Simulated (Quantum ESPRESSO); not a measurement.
## KFeF3: one coupling from two orders, and a test

Can a spin model with one coupling foretell the energy of a further order of KFeF3?

Calculated with Quantum ESPRESSO 7.5; LDA; plane waves with GBRV 1.5 LDA potentials, no spin-orbit coupling.

### Step 1. The starting structure

Symmetry: Pm-3m, No. 221, cubic system. The conventional cell has a = 4.120 Å, b = 4.120 Å, c = 4.120 Å, α = 90.00°, β = 90.00°, γ = 90.00°. Nearest to K lie 12 F at 2.91 Å. Fe has 6 F at 2.06 Å nearest. Nearest to F lie 2 Fe at 2.06 Å and 4 K at 2.91 Å. Farther neighbours and most contacts between anions are not listed.

The cell comes from the Crystallography Open Database.

### Step 2. The parallel order

All energies count from this run.

Input file pw.in:

```
&CONTROL
  calculation = 'scf'
  prefix = 'pwscf'
  outdir = './tmp'
  pseudo_dir = './pseudo'
  disk_io = 'nowf'
/
&SYSTEM
  ibrav = 0
  nat = 5
  ntyp = 3
  ecutwfc = 40
  ecutrho = 280
  nbnd = 34
  occupations = 'smearing'
  smearing = 'fd'
  degauss = 0.00367493
  nspin = 2
  starting_magnetization(1) = 0
  starting_magnetization(2) = 0.25
  starting_magnetization(3) = 0
/
&ELECTRONS
  conv_thr = 1d-08
  electron_maxstep = 150
  mixing_beta = 0.3
/
ATOMIC_SPECIES
K      39.0983 k_lda_v1.4.uspp.F.UPF
Fe     55.8450 fe_lda_v1.5.uspp.F.UPF
F      18.9984 f_lda_v1.4.uspp.F.UPF
CELL_PARAMETERS angstrom
   4.1198000000    0.0000000000    0.0000000000
   0.0000000000    4.1198000000    0.0000000000
   0.0000000000    0.0000000000    4.1198000000
ATOMIC_POSITIONS crystal
K       0.5000000000    0.5000000000    0.5000000000
Fe      0.0000000000    0.0000000000    0.0000000000
F       0.5000000000    0.0000000000    0.0000000000
F       0.0000000000    0.5000000000    0.0000000000
F       0.0000000000    0.0000000000    0.5000000000
K_POINTS automatic
6 6 6 0 0 0
```

On the command line:

```
> OMP_NUM_THREADS=1 mpirun -n 4 pw.x -nk 4 -in pw.in > pw.out
```

What it wrote:

```text
Program PWSCF v.7.5 starts
     [... lines left out ...]
     number of atoms/cell      =            5
     [... lines left out ...]
     number of electrons       =        46.00
     number of Kohn-Sham states=           34
     kinetic-energy cutoff     =      40.0000  Ry
     charge density cutoff     =     280.0000  Ry
     scf convergence threshold =      1.0E-08
     [... lines left out ...]
     48 Sym. Ops., with inversion, found
     [... lines left out ...]
     number of k points=    20  Fermi-Dirac smearing, width (Ry)=  0.0037
     [... lines left out ...]
     iteration # 10     ecut=    40.00 Ry     beta= 0.30
     [... lines left out ...]
     Magnetic moment per site  (integrated on atomic sphere of radius R)
     atom   1 (R=0.292)  charge=  7.6670  magn= -0.0019
     atom   2 (R=0.206)  charge= 13.3393  magn=  3.3983
     atom   3 (R=0.206)  charge=  6.5857  magn=  0.0971
     atom   4 (R=0.206)  charge=  6.5857  magn=  0.0971
     atom   5 (R=0.206)  charge=  6.5857  magn=  0.0971
     [... lines left out ...]
     the Fermi energy is     7.6578 ev
!    total energy              =    -453.29096930 Ry
     estimated scf accuracy    <          9.5E-09 Ry
     smearing contrib. (-TS)   =      -0.00242480 Ry
     [... lines left out ...]
     total magnetization       =     4.00 Bohr mag/cell
     absolute magnetization    =     4.02 Bohr mag/cell
     convergence has been achieved in  10 iterations
   JOB DONE.
```

Run time: 9.7 s. Hardware: 4 MPI ranks of Arm Neoverse V2, shared host; peak memory 0.43 GiB.

Spin moment in the atom's sphere by atom:

```csv
atom,spin moment in the atom's sphere (μB)
K1,0.00
Fe2,3.40
F3,0.10
F4,0.10
F5,0.10
```

Numbers from this step:

```yaml
smearing_term_ts: 0.03299 eV
magnetization: 4 μB
absolute_magnetization: 4.02 μB
final_state: ferromagnetic
```

### Step 3. The orders used for the fit

The other orders were run with the same settings, on meshes that hold the same points. Free energies are divided by the number of Fe atoms; q is in fractions of the reciprocal vectors of the first run's cell.

```csv
order,atoms,mesh,free energy (eV),eV per Fe,largest moment (μB)
F +,5,6×6×6,-6167.3378,-6167.3378,3.40
"AF q=(1/2,1/2,1/2) +-",10,3×6×6,-12334.6258,-6167.3129,3.29
```

### Step 4. Counting neighbours

With E = −Σ J e_i·e_j over ordered pairs of unit vectors, turning a neighbour from parallel to opposed costs 2J a Fe atom. So an order lies 2 Σ n J over the parallel one, n being the opposed neighbours in each shell.

```csv
shell,distance (Å),neighbours,"opposed in AF q=(1/2,1/2,1/2) +-","opposed in AF q=(0,1/2,1/2) +-"
J1,4.12,6,6,4
J2,5.83,12,0,8
```

Only J1 is kept, as an effective coupling that takes up all reversed shells.

### Step 5. Solving

```
2 × 6 × J1 = +24.9 meV    (AF q=(1/2,1/2,1/2) +-)
J1 = +2.07 meV
```

### Step 6. The test

The couplings now give the orders that were left out:

```
2 × 4 × (+2.07) = +16.6 meV    (AF q=(0,1/2,1/2) +-)
```

The runs themselves:

```csv
order,atoms,mesh,free energy (eV),eV per Fe,largest moment (μB),over the parallel order (meV),foretold (meV)
"AF q=(0,1/2,1/2) +-",10,6×3×6,-12334.6759,-6167.3379,3.33,-0.1,+16.6
```

### Step 7. One more shell

One way to take up the miss is the next shell. Both differences then fix both couplings, and no order is left for a test.

```
2 × 6 × J1 = +24.9 meV    (AF q=(1/2,1/2,1/2) +-)
2 × 4 × J1 + 2 × 8 × J2 = -0.1 meV    (AF q=(0,1/2,1/2) +-)
J1 = +2.07 meV
J2 = -1.04 meV
```

### Step 8. Summary of results

```json
{
 "effective J1 (Fe–Fe at 4.12 Å)": "2.07 meV",
 "largest miss on the orders left out": "17 meV",
 "J1 with two shells": "2.07 meV",
 "J2 with two shells": "-1.04 meV"
}
```

**Reading.** The model misses the order left out by 17 meV, 67 % of the largest energy difference, so it fails: these couplings alone don't describe the crystal. With the next shell added the couplings are J1 = +2.07 and J2 = -1.04 meV, untested. The largest moment changes by 3.1 % between the orders. Shells that were dropped are folded into the couplings or show in the miss. The smearing terms TS of the orders run from 33 to 94 meV a seeded atom, so the differences would change at a smaller width: an order with a larger TS is lowered more by the smearing. No Hubbard term acts here. In such compounds local and semilocal functionals without one often delocalise the d electrons, and can shrink or lose moments and miss the size, sign and order of the couplings. The smearing term is large for its width, so states at the Fermi level are partly filled: at this level the cell is a metal or has a gap of a few widths at most.

[Logs and program files are shortened in this print: banners, set-up blocks, solver, clock and traceback lines can be left out without a mark of their own.]

[Logs are printed without paths, hosts, clocks, repeated set-up lines and the standing remarks that a program may print on its own settings, such as how far it seeks lower states.]

[Hosts, paths, dates, database ids (printed as entryN), source tags and the programs' standing remarks are cut or masked in the printed files.]

[Where a cell is said to come from a database of computed structures, the database is the Materials Project.]
